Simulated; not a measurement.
# SrO (Fm-3m): V_Sr-V_O, q = +1

How does the lattice of SrO (Fm-3m) respond to V_Sr-V_O at charge +1, and which states lie at the filling edge? The model is a cell of 54 host atoms with 1 Sr and 1 O taken out.

Main program and level: unnamed code; plane-wave PAW DFT, r2SCAN; relaxation and single points of a defect supercell at fixed charge in a uniform background.

## 1. The structure

The cell holds 52 atoms: 26 Sr and 26 O. Its edges and angles: a = 10.947 Å, b = 10.947 Å, c = 10.947 Å, α = 60.0°, β = 60.0°, γ = 60.0°. It derives from SrO (space group Fm-3m). Nearest the centre at fractional (0.417, 0.583, 0.583): O29 at 2.88 Å, O33 at 2.88 Å, Sr11 at 2.88 Å, Sr15 at 2.88 Å, O50 at 2.88 Å, O46 at 2.88 Å, Sr32 at 2.88 Å, Sr28 at 2.88 Å. The cell carries charge +1.

Structure file:

```xyz
52
Lattice="0.0000 7.7404 7.7404 7.7404 0.0000 7.7404 7.7404 7.7404 0.0000" Properties=species:S:1:pos:R:3 pbc="T T T"
Sr    2.5801    2.5801    2.5801
O     0.0000    0.0000    0.0000
Sr    5.1603    5.1603    2.5801
O     2.5801    2.5801    0.0000
Sr    7.7404    7.7404    2.5801
O     5.1603    5.1603    0.0000
Sr    5.1603    2.5801    5.1603
O     2.5801    0.0000    2.5801
Sr    7.7404    5.1603    5.1603
O     5.1603    2.5801    2.5801
Sr   10.3205    7.7404    5.1603
O     7.7404    5.1603    2.5801
Sr    7.7404    2.5801    7.7404
O     5.1603    0.0000    5.1603
Sr   10.3205    5.1603    7.7404
O     7.7404    2.5801    5.1603
Sr   12.9007    7.7404    7.7404
O    10.3205    5.1603    5.1603
Sr    2.5801    5.1603    5.1603
O     0.0000    2.5801    2.5801
Sr    5.1603    7.7404    5.1603
O     2.5801    5.1603    2.5801
Sr    7.7404   10.3205    5.1603
O     5.1603    7.7404    2.5801
Sr    5.1603    5.1603    7.7404
O     2.5801    2.5801    5.1603
O     5.1603    5.1603    5.1603
Sr   10.3205   10.3205    7.7404
O     7.7404    7.7404    5.1603
Sr    7.7404    5.1603   10.3205
O     5.1603    2.5801    7.7404
Sr   10.3205    7.7404   10.3205
O     7.7404    5.1603    7.7404
Sr   12.9007   10.3205   10.3205
Sr    2.5801    7.7404    7.7404
O     0.0000    5.1603    5.1603
Sr    5.1603   10.3205    7.7404
O     2.5801    7.7404    5.1603
Sr    7.7404   12.9007    7.7404
O     5.1603   10.3205    5.1603
Sr    5.1603    7.7404   10.3205
O     2.5801    5.1603    7.7404
Sr    7.7404   10.3205   10.3205
O     5.1603    7.7404    7.7404
Sr   10.3205   12.9007   10.3205
O     7.7404   10.3205    7.7404
Sr    7.7404    7.7404   12.9007
O     5.1603    5.1603   10.3205
Sr   10.3205   10.3205   12.9007
O     7.7404    7.7404   10.3205
Sr   12.9007   12.9007   12.9007
O    10.3205   10.3205   10.3205
```

Known beforehand: the electronic dielectric constant, 3.86, and the static one, 21.43, computed on the host (DFPT, PBEsol, on the r2SCAN cell), and a cell off the functional's own equilibrium shifts the ionic part.

The cell's shortest repeat is 10.9 Å.

The run is spin-polarised, with the moment locked to 1 μB.

## 2. Geometry, r2SCAN

Each atom starts 0.05 Å or so off its site in a random direction: a symmetric start keeps its symmetry, and would miss off-centre moves and Jahn–Teller distortions. Forces are taken at one point at (¼, ¼, ¼). The cell holds 1 electron fewer than the neutral one, with a uniform background that keeps it neutral on the whole. The electron count is odd, so at least one spin is unpaired; this run locks the moment at 1 μB.

File qp1_M1.relax/input.yaml:

```yaml
crystal:
  lattice:
    - [0.0, 2.58013597, 2.58013597]
    - [2.58013597, 0.0, 2.58013597]
    - [2.58013597, 2.58013597, 0.0]
  atoms:
    - { symbol: Sr, position: [0.5, 0.5, 0.5] }
    - { symbol: O, position: [0.0, 0.0, 0.0] }
  supercell: [3, 3, 3]
  defects: [{ vacancy: 26 }, { vacancy: 35 }]
total_charge: 1
basis:
  ecutwfc: 500
  xc_grid: 2
hamiltonian:
  xc: r2scan
  pseudopotentials: { kind: paw, paw: { folder: soft_1 } }
kpoints:
  mp_grid: { grid: [1, 1, 1], shift: [0.25, 0.25, 0.25] }
magnetization:
  spin_polarized: true
  initial_magnetization: 1
  spin_locking: { lock_magnetization: hard }
scf:
  occupations: { method: fixed }
  max_iter: 80
output:
  forces: true
  charged_corrections:
    epsilon: 3.86
    static_epsilon: 21.43
    defect_position: [0.416667, 0.583333, 0.583333]
relax:
  f_tol: 0.02
  max_steps: 80
  random_displacement: { amplitude: 0.05, seed: 7598 }
checkpoint:
  write: "../qp1_M1.relax.run"
  compress: false
  write_wavefunctions: true
  write_every: 100000
```

Launch:

```
$ dft run input.yaml --threads 4 --pin off --max-ram 15073MiB --backend cpu --events-out ev --progress --plain --runs-dir out
```

Numbers of over 12 decimals in the logs are rounded to 6 here.

What it wrote:

```text
[... repeated set-up lines and file paths are left out, and long positions are rounded to six places ...]
Warning: This run holds its total moment fixed (magnetization.spin_locking.lock_magnetization: hard) and mixes its density by anderson or broyden (scf.mixing.algorithm, typed or taken by auto). [...]
Engine: dft, aarch64-unknown-linux-gnu
Pseudopotentials: kind: paw
Pseudopotential: Sr, paw, valence charge 10, recommended cutoff 500 eV (meta_gga), soft_1/Sr.paw
Pseudopotential: O, paw, valence charge 6, recommended cutoff 500 eV (meta_gga), soft_1/O.paw
Functional definition: r2SCAN
  parameter k0 = 0.174
  parameter k1 = 0.065
  parameter a1 = 4.9479
  exchange = r2scan_x(k0 = k0, k1 = k1, a1 = a1)
  correlation = r2scan_c
Crystal: 52 atoms, lattice volume = 927.516 Å³
Basis set: ecut = 500 eV, 23505 PW (Γ), exchange–correlation on 160×160×160 points (8 copies of the dense FFT grid, shifted against one another)
Bands: 260, of which v1, the nominal top of the filled ones, is band 208 counted from 1 (207 counted from 0)
Symmetry: 1 space group operations
k-points: 1
Non-local potential: Sr, projectors of the file, l = 0: 3, l = 1: 2, l = 2: 2
Non-local potential: O, projectors of the file, l = 0: 2, l = 1: 2, l = 2: 1
PAW form: soft (Blöchl's): semilocal exchange-correlation on the pseudo side does not see the compensation charge
PAW frozen core: Sr, regenerated for the run's functional (the file was generated under x = pbe(κ = 0.804, μ = 0.219515), c = pbe(β = 0.066725))
PAW frozen core: O, regenerated for the run's functional (the file was generated under x = pbe(κ = 0.804, μ = 0.219515), c = pbe(β = 0.066725))
PAW one-centre angular grid: Sr, 302 points (default); XC on 160 Gauss nodes
PAW one-centre angular grid: O, 302 points (default); XC on 160 Gauss nodes
Initial density: superposition of atomic densities (chi_scale 0.1, normalization cell, long waves kept (reshape's long-wave potential 0.29 eV rms))
Starting moments: Σ|m| = 1 μB on 52 of 52 sites
Initial wavefunctions: pseudopotential atomic-orbital guess
Functional: x = r2scan, c = r2scan; τ floored in thin density (d = 2e-4 eV/Å³)
SCF iter   1: F=—  HF=-107308.174845 eV  |F-HF|=—  |Δ(HF+E_count)|=         —  Δρ=4.10e-2 (↑3.62e-2 ↓4.10e-2)  dr2=5.21e1  dr2_τ=5.41e-1  dr2_m=3.70e-1  M=1.000 μB ∫|m|=1.087 μB  β_m=1.20  ethr=3.10e-3  ⟨swp⟩=14.0  Hψ=3056  notcnv=0  defer=100
preconditioner: auto → Resta (q_TF=auto, 2.386 Å⁻¹)  ε∞=3.1  [insulator: Δε(μ)=0.264 eV  Ē_g=15.896 eV  n_scr=180 (ndim 8)  ℏωp=23.2 eV  f_vac=0.003  ε∞_Penn≈3.1]
spin=Collinear: Resta preconditioning applied to the charge; magnetization (m = ρ↑ − ρ↓) channel mixes plain (no charge-response kernel on spin).
SCF iter   2: F=—  HF=-107304.363435 eV  |F-HF|=—  |Δ(HF+E_count)|=    3.81e0  Δρ=2.29e-2 (↑1.64e-2 ↓2.29e-2)  dr2=1.50e1  dr2_τ=3.05e-1  dr2_m=5.58e-1  M=1.000 μB ∫|m|=1.231 μB  β_m=1.20  ethr=3.10e-3  ⟨swp⟩=3.0  Hψ=985  notcnv=0  defer=99  κ⁻¹=1.0e0(r=1)
SCF iter   3: F=—  HF=-107304.129135 eV  |F-HF|=—  |Δ(HF+E_count)|=   2.34e-1  Δρ=1.23e-2 (↑1.21e-2 ↓1.23e-2)  dr2=7.47e0  dr2_τ=5.01e-2  dr2_m=7.34e-3  M=1.000 μB ∫|m|=1.261 μB  β_m=1.20  ethr=3.10e-3  ⟨swp⟩=2.5  Hψ=733  notcnv=0  defer=100  κ⁻¹=6.6e-2(r=2)
SCF iter   4: F=—  HF=-107305.195617 eV  |F-HF|=—  |Δ(HF+E_count)|=    1.07e0  Δρ=2.17e-2 (↑6.97e-3 ↓2.17e-2)  dr2=8.69e0  dr2_τ=1.11e-1  dr2_m=8.25e-1  M=1.000 μB ∫|m|=1.413 μB  β_m=1.20  ethr=1.80e-3  ⟨swp⟩=4.5  Hψ=687  notcnv=0  defer=100  κ⁻¹=1.4e-2(r=3)
SCF iter   5: F=—  HF=-107304.949672 eV  |F-HF|=—  |Δ(HF+E_count)|=   2.46e-1  Δρ=1.44e-2 (↑6.27e-3 ↓1.44e-2)  dr2=4.95e0  dr2_τ=4.52e-2  dr2_m=3.04e-1  M=1.000 μB ∫|m|=1.312 μB  β_m=1.20  ethr=1.80e-3  ⟨swp⟩=2.0  Hψ=721  notcnv=0  defer=99  κ⁻¹=3.3e-3(r=4)
SCF iter   6: F=—  HF=-107305.085242 eV  |F-HF|=—  |Δ(HF+E_count)|=   1.36e-1  Δρ=1.82e-2 (↑3.26e-3 ↓1.82e-2)  dr2=3.83e0  dr2_τ=8.02e-2  dr2_m=7.93e-1  M=1.000 μB ∫|m|=1.410 μB  β_m=1.20  ethr=1.19e-3  ⟨swp⟩=3.5  Hψ=943  notcnv=0  defer=99  κ⁻¹=7.1e-4(r=5)
SCF iter   7: F=—  HF=-107305.269963 eV  |F-HF|=—  |Δ(HF+E_count)|=   1.85e-1  Δρ=1.08e-2 (↑1.97e-3 ↓1.08e-2)  dr2=1.87e0  dr2_τ=2.75e-2  dr2_m=2.10e-1  M=1.000 μB ∫|m|=1.328 μB  β_m=1.20  ethr=9.22e-4  ⟨swp⟩=3.0  Hψ=1204  notcnv=0  defer=98  κ⁻¹=5.7e-4(r=6)
SCF iter   8: F=—  HF=-107305.225639 eV  |F-HF|=—  |Δ(HF+E_count)|=   4.43e-2  Δρ=9.48e-3 (↑1.66e-3 ↓9.48e-3)  dr2=1.40e0  dr2_τ=1.94e-2  dr2_m=1.72e-1  M=1.000 μB ∫|m|=1.319 μB  β_m=1.20  ethr=4.51e-4  ⟨swp⟩=1.5  Hψ=503  notcnv=0  defer=99  κ⁻¹=3.7e-4(r=7)
SCF iter   9: F=—  HF=-107305.215580 eV  |F-HF|=—  |Δ(HF+E_count)|=   1.01e-2  Δρ=1.14e-2 (↑1.15e-3 ↓1.14e-2)  dr2=1.85e0  dr2_τ=2.68e-2  dr2_m=2.71e-1  M=1.000 μB ∫|m|=1.295 μB  β_m=1.20  ethr=3.37e-4  ⟨swp⟩=3.0  Hψ=679  notcnv=0  defer=101  κ⁻¹=2.3e-4(r=8)
SCF iter  10: F=—  HF=-107305.187561 eV  |F-HF|=—  |Δ(HF+E_count)|=   2.80e-2  Δρ=5.82e-3 (↑8.94e-4 ↓5.82e-3)  dr2=5.06e-1  dr2_τ=7.06e-3  dr2_m=6.80e-2  M=1.000 μB ∫|m|=1.261 μB  β_m=1.20  ethr=3.37e-4  ⟨swp⟩=1.5  Hψ=433  notcnv=0  defer=101  κ⁻¹=2.9e-4(r=8)
SCF iter  11: F=—  HF=-107305.186746 eV  |F-HF|=—  |Δ(HF+E_count)|=   8.15e-4  Δρ=4.28e-3 (↑9.18e-4 ↓4.28e-3)  dr2=2.70e-1  dr2_τ=3.67e-3  dr2_m=3.62e-2  M=1.000 μB ∫|m|=1.249 μB  β_m=1.20  ethr=1.22e-4  ⟨swp⟩=1.0  Hψ=432  notcnv=0  defer=99  κ⁻¹=2.6e-5(r=8)
SCF iter  12: F=—  HF=-107305.235813 eV  |F-HF|=—  |Δ(HF+E_count)|=   4.91e-2  Δρ=1.07e-2 (↑8.38e-4 ↓1.07e-2)  dr2=1.60e0  dr2_τ=2.29e-2  dr2_m=2.42e-1  M=1.000 μB ∫|m|=1.325 μB  β_m=1.20  ethr=6.51e-5  ⟨swp⟩=3.0  Hψ=639  notcnv=0  defer=101  κ⁻¹=2.7e-5(r=8)
SCF iter  13: F=—  HF=-107305.224180 eV  |F-HF|=—  |Δ(HF+E_count)|=   1.16e-2  Δρ=9.81e-3 (↑4.72e-4 ↓9.81e-3)  dr2=1.37e0  dr2_τ=1.93e-2  dr2_m=2.04e-1  M=1.000 μB ∫|m|=1.316 μB  β_m=1.20  ethr=6.51e-5  ⟨swp⟩=2.0  Hψ=553  notcnv=0  defer=101  κ⁻¹=2.9e-5(r=8)
SCF iter  14: F=—  HF=-107305.191815 eV  |F-HF|=—  |Δ(HF+E_count)|=   3.24e-2  Δρ=7.63e-3 (↑2.81e-4 ↓7.63e-3)  dr2=8.65e-1  dr2_τ=1.20e-2  dr2_m=1.22e-1  M=1.000 μB ∫|m|=1.301 μB  β_m=1.20  ethr=6.51e-5  ⟨swp⟩=2.0  Hψ=569  notcnv=0  defer=101  κ⁻¹=7.0e-5(r=8)
SCF iter  15: F=—  HF=-107305.201889 eV  |F-HF|=—  |Δ(HF+E_count)|=   1.01e-2  Δρ=1.06e-2 (↑1.74e-4 ↓1.06e-2)  dr2=1.61e0  dr2_τ=2.25e-2  dr2_m=2.40e-1  M=1.000 μB ∫|m|=1.281 μB  β_m=1.20  ethr=6.51e-5  ⟨swp⟩=2.0  Hψ=462  notcnv=0  defer=99  κ⁻¹=2.9e-5(r=8)
SCF iter  16: F=—  HF=-107305.188227 eV  |F-HF|=—  |Δ(HF+E_count)|=   1.37e-2  Δρ=2.90e-3 (↑1.44e-4 ↓2.90e-3)  dr2=1.14e-1  dr2_τ=1.69e-3  dr2_m=1.78e-2  M=1.000 μB ∫|m|=1.245 μB  β_m=1.20  ethr=6.51e-5  ⟨swp⟩=1.5  Hψ=434  notcnv=0  defer=98  κ⁻¹=2.2e-5(r=8)
[...]
SCF iter   7: F=—  HF=-107307.516082 eV  |F-HF|=—  |Δ(HF+E_count)|=   2.92e-7  Δρ=9.36e-6 (↑5.44e-6 ↓9.36e-6)  dr2=1.49e-6  dr2_τ=3.37e-8  dr2_m=1.38e-7  M=1.000 μB ∫|m|=1.244 μB  β_m=1.20  ethr=5.90e-10  ⟨swp⟩=2.0  Hψ=786  notcnv=0  defer=96  κ⁻¹=3.9e-4(r=6)
SCF iter   8: F=—  HF=-107307.516082 eV  |F-HF|=—  |Δ(HF+E_count)|=   1.07e-7  Δρ=6.03e-6 (↑3.55e-6 ↓6.03e-6)  dr2=7.05e-7  dr2_τ=1.13e-8  dr2_m=4.79e-8  M=1.000 μB ∫|m|=1.244 μB  β_m=1.20  ethr=3.58e-10  ⟨swp⟩=2.0  Hψ=647  notcnv=0  defer=96  κ⁻¹=7.8e-5(r=7)
SCF iter   9: F=—  HF=-107307.516082 eV  |F-HF|=—  |Δ(HF+E_count)|=   6.57e-8  Δρ=3.61e-6 (↑1.67e-6 ↓3.61e-6)  dr2=1.99e-7  dr2_τ=4.30e-9  dr2_m=2.24e-8  M=1.000 μB ∫|m|=1.244 μB  β_m=1.20  ethr=1.70e-10  ⟨swp⟩=2.0  Hψ=780  notcnv=0  defer=96  κ⁻¹=2.5e-5(r=8)
SCF iter  10: F=—  HF=-107307.516082 eV  |F-HF|=—  |Δ(HF+E_count)|=   1.00e-8  Δρ=1.65e-6 (↑1.05e-6 ↓1.65e-6)  dr2=4.82e-8  dr2_τ=1.02e-9  dr2_m=3.56e-9  M=1.000 μB ∫|m|=1.244 μB  β_m=1.20  ethr=2.41e-11  ⟨swp⟩=3.5  Hψ=1404  notcnv=0  κ⁻¹=1.4e-4(r=8)
SCF iter  11: F=—  HF=-107307.516082 eV  |F-HF|=—  |Δ(HF+E_count)|=   9.98e-9  Δρ=1.15e-6 (↑6.63e-7 ↓1.15e-6)  dr2=1.85e-8  dr2_τ=4.24e-10  dr2_m=1.95e-9  M=1.000 μB ∫|m|=1.244 μB  β_m=1.20  ethr=1.16e-11  ⟨swp⟩=3.0  Hψ=1279  notcnv=0  κ⁻¹=3.3e-5(r=8)
SCF iter  12: F=-107307.516082 eV  HF=-107307.516082 eV  |F-HF|=3.78e-10  |Δ(HF+E_count)|=   3.06e-9  Δρ=5.85e-7 (↑4.49e-7 ↓5.85e-7)  dr2=5.69e-9  dr2_τ=1.25e-10  dr2_m=2.71e-10  M=1.000 μB ∫|m|=1.244 μB  ethr=4.46e-12  ⟨swp⟩=3.0  Hψ=1081  notcnv=0
SCF 7 converged in 12 iterations: F = -107307.516082 eV  dr2 = 5.69e-9
relax step   7: F+E_penalty+E_count = -107307.51608238 eV  Δ(F+E_penalty+E_count) = -2.786e-4 eV  max|allowed force component| = 1.239e-2 eV/Å  Δτ_max = 0.0072 Å  (12 SCF iters, accepted)
NSCF: frozen V_eff on 1 k-points
the band table was solved once a step of the walk had ended and its energy, with any forces and stress, was formed, with the checks that follow a solve (2818 applications of the Hamiltonian). They found nothing against the state; [...]
iter 1 solved again at ethr=1.38e-12 eV; its pass at ethr=3.10e-3 eV (dr2=5.72e-9 eV) is discarded
SCF iter   1: F=—  HF=-107307.516082 eV  |F-HF|=—  |Δ(HF+E_count)|=         —  Δρ=5.86e-7 (↑4.50e-7 ↓5.86e-7)  dr2=5.76e-9  dr2_τ=1.26e-10  dr2_m=2.71e-10  M=1.000 μB ∫|m|=1.244 μB  β_m=1.20  ethr=1.38e-12  ⟨swp⟩=2.0  Hψ=1838  notcnv=0
SCF iter   2: F=-107307.516082 eV  HF=-107307.516082 eV  |F-HF|=1.35e-9  |Δ(HF+E_count)|=  6.26e-10  Δρ=3.43e-7 (↑3.43e-7 ↓3.41e-7)  dr2=2.25e-9  dr2_τ=5.63e-11  dr2_m=4.41e-11  M=1.000 μB ∫|m|=1.244 μB  ethr=1.38e-12  ⟨swp⟩=2.5  Hψ=893  notcnv=0
SCF 8 converged in 2 iterations: F = -107307.516082 eV  dr2 = 2.25e-9
NSCF: frozen V_eff on 1 k-points
the band table was solved once a step of the walk had ended and its energy, with any forces and stress, was formed, with the checks that follow a solve (1826 applications of the Hamiltonian). They found nothing against the state; [...]
SCF converged after 2 iterations
Stability not checked: this state was not tested for a lower state beside it, because the mixer in use, unlike msr1, does not test its closes by its own steps (another_mixer; see scf.mixing.algorithm and scf.lower_state_search)
Magnetization: 1.0000 μB (208.0000 up, 207.0000 down)
Absolute magnetization: 1.2423 μB (∫|ρ↑−ρ↓|, with the PAW one-centre terms)
Spin contamination: 0.0061 ħ² per cell (⟨S²⟩ above its minimum at these occupations)
Per-site moments (μB) at R_I (Å): [(-0.000332161, 1.060921), (0.110342, 0.989441), (-0.000331046, 1.065104), [... 49 left out ...]
Free energy (F): -107307.516082 eV
Harris-Foulkes:  -107307.516082 eV  (|F-HF|=1.35e-9)
Internal energy: -107307.516082 eV  (E = F + TS)
E sigma→0 (E₀):  -107307.516082 eV
Fermi energy:    7.064991 (↑ 7.017253, ↓ 7.064991) eV
--- Per-component energies (eV) ---
  E_band       = -2040.975068
  E_kinetic    = 10529.411410
  E_local      = -25059.744761  (includes V_loc(G=0)·N_el)
  E_nonlocal   = 7387.639836
  E_hartree    = 7066.606295
  E_xc         = -6178.245225
  E_vxc        = -7155.819975  (∫ρ·V_xc dr)
  E_paw        = -74782.173940  (= ΣΔE_a)
  E_vpaw       = -2287.276139  (= ΣTr[D̂ρ^β])
  E_aug_tail   = 0.006949  (compensation charges beyond the density's cutoff)
  E_vtau       = 411.595034  (kinetic-family band-sum trace: ∫τ·v_τ [+ j·A + Jᵃ·Aᵃ] dr)
  E_ewald      = -26266.389236
  E_core_change = -4.627410  (= ΣΔE_core)
  E_smearing   = -0.000000  (= −TS)
  E_closure    = 0.000000  (closes the sum)
  E_deformation_potential = 17.893349  (in the stress; not in F)
  Σ components = -107307.516082   (vs F -107307.516082, Δ=0.00e0)
--- Forces (eV/Å), atoms counted from 1 ---
  atom   1  Sr    -0.00043015     0.00171976     0.00188333
  atom   2  O     -0.00172214    -0.00101045    -0.00032241
  [... 6 atoms left out ...]
  atom   9  Sr     0.00079748    -0.00064550     0.00052515
  [... 1 atom left out ...]
  atom  11  Sr    -0.00089790     0.00058519    -0.00051567
  [... 3 atoms left out ...]
  atom  15  Sr    -0.00264192    -0.00046625     0.00003003
  [... 2 atoms left out ...]
  atom  18  O      0.00041770     0.00025694    -0.00026804
  [... 9 atoms left out ...]
  atom  28  Sr    -0.00133823    -0.00045781    -0.00030228
  atom  29  O     -0.00130782    -0.00055496    -0.00062630
  [... 2 atoms left out ...]
  atom  32  Sr    -0.00135602    -0.00017894    -0.00019924
  atom  33  O      0.00091136    -0.00058806    -0.00024311
  [... 12 atoms left out ...]
  atom  46  O     -0.00030228    -0.00081631     0.00037660
  [... 3 atoms left out ...]
  atom  50  O     -0.00157755    -0.00027668    -0.00030366
  [... 2 atoms left out ...]
  max |Σ_I F_I| component: 6.66e-3 eV/Å
--- Charged-cell corrections in eV (Makov–Payne, q = +1.000 e, ε = 21.430) ---
  F (periodic)     = -107307.516082  (uncorrected; the corrections below are reported, never added to it)
  E_corr1          = +0.099502  (monopole, q²α_M/2εL)
  F Makov-Payne    = -107307.416580  (F + E_corr1; no measured alignment; for a localised charge, not one spread in a band: unchecked)
  no potential alignment in this run, which stands beside a crystal: run the host's input off dft write-host-input, and read the two finished runs by dft place-levels (neither reads a slab, a wire or a sheet, whose cell leaves a vacuum)
--- Band table (eV) ---
  k-point 0 ↑: bands = ["-26.5056", "-26.4556", "-26.4454", "-26.4436", [... 252 left out ...] "14.9852", "15.0747", "15.1414", "15.1600"]
  k-point 0 ↓: bands = ["-26.5065", "-26.4568", "-26.4466", "-26.4448", [... 252 left out ...] "14.9942", "15.0828", "15.1472", "15.1700"]
--- Relaxed structure (7 steps of the walk, 7 accepted, 0 SCFs on fresh bases) ---
  F+E_penalty+E_count = -107307.51608238 eV   max|allowed force component| = 1.239e-2 eV/Å
  atoms:
    - { symbol: Sr, position: [0.166339, 0.167317, 0.166595] }
    - { symbol: O, position: [0.004048, -0.003398, -0.004091] }
    [... 6 atoms left out ...]
    - { symbol: Sr, position: [0.171802, 0.500640, 0.499952] }
    [... 1 atom left out ...]
    - { symbol: Sr, position: [0.155755, 0.487076, 0.844224] }
    [... 3 atoms left out ...]
    - { symbol: Sr, position: [0.155748, 0.844980, 0.486329] }
    [... 2 atoms left out ...]
    - { symbol: O, position: [0.005518, 0.666913, 0.666161] }
    [... 9 atoms left out ...]
    - { symbol: Sr, position: [0.513470, 0.486986, 0.844207] }
    - { symbol: O, position: [0.317801, 0.322599, 0.682264] }
    [... 2 atoms left out ...]
    - { symbol: Sr, position: [0.513468, 0.844984, 0.486248] }
    - { symbol: O, position: [0.317826, 0.682920, 0.321848] }
    [... 12 atoms left out ...]
    - { symbol: O, position: [0.677883, 0.322449, 0.682308] }
    [... 3 atoms left out ...]
    - { symbol: O, position: [0.677864, 0.683032, 0.321791] }
    [... 2 atoms left out ...]
```

Elapsed: 8.1 min, on 4 threads of Arm Neoverse V2, shared host; peak memory 3.7 GiB.

Step by step:

| step | energy less that of the first step (eV) | largest force component (eV/Å) |
| --- | --- | --- |
| 1 | 0.0000 | 2.0650 |
| 2 | -1.9446 | 0.6685 |
| 3 | -2.3095 | 0.1670 |
| 4 | -2.3137 | 0.2276 |
| 5 | -2.3279 | 0.0367 |
| 6 | -2.3283 | 0.0573 |
| 7 | -2.3286 | 0.0124 |

The atoms that moved most (Å, from the sites as typed, ahead of the random displacement, the mean shift of all atoms taken out):

| atom | dx | dy | dz | length |
| --- | --- | --- | --- | --- |
| O44 | -0.214 | 0.000 | 0.000 | 0.214 |
| O46 | 0.039 | 0.209 | -0.002 | 0.213 |
| O50 | 0.040 | -0.001 | 0.209 | 0.213 |
| O29 | 0.040 | 0.002 | -0.208 | 0.212 |
| O33 | 0.039 | -0.208 | 0.001 | 0.211 |
| Sr32 | -0.014 | -0.001 | 0.190 | 0.190 |
| Sr28 | -0.014 | 0.190 | -0.001 | 0.190 |
| Sr15 | -0.013 | -0.189 | 0.001 | 0.190 |

The largest force component ends at 0.0124 eV/Å, within the tolerance of 0.02 eV/Å. The energy fell by 2.33 eV, counted from the randomly displaced start.

The atoms nearest to the centre after the run:

| atom | distance (Å) |
| --- | --- |
| Sr11 | 3.044 |
| Sr28 | 3.047 |
| Sr15 | 3.050 |
| O29 | 3.052 |
| Sr32 | 3.053 |
| O46 | 3.057 |
| O33 | 3.058 |
| O50 | 3.062 |

[end of part 1 of 2]

[Logs are printed without paths, hosts, clocks, repeated set-up lines and the standing remarks that a program may print on its own settings, such as how far it seeks lower states.]

[Hosts, paths, dates, database ids (printed as entryN), source tags and the programs' standing remarks are cut or masked in the printed files.]

[A defect's name tells the site on which it was built; relaxed atoms can leave that site.]

[For some hosts the program warned that the k-mesh of the response run may be too coarse for force constants and the static dielectric constant; such warnings are not shown here.]
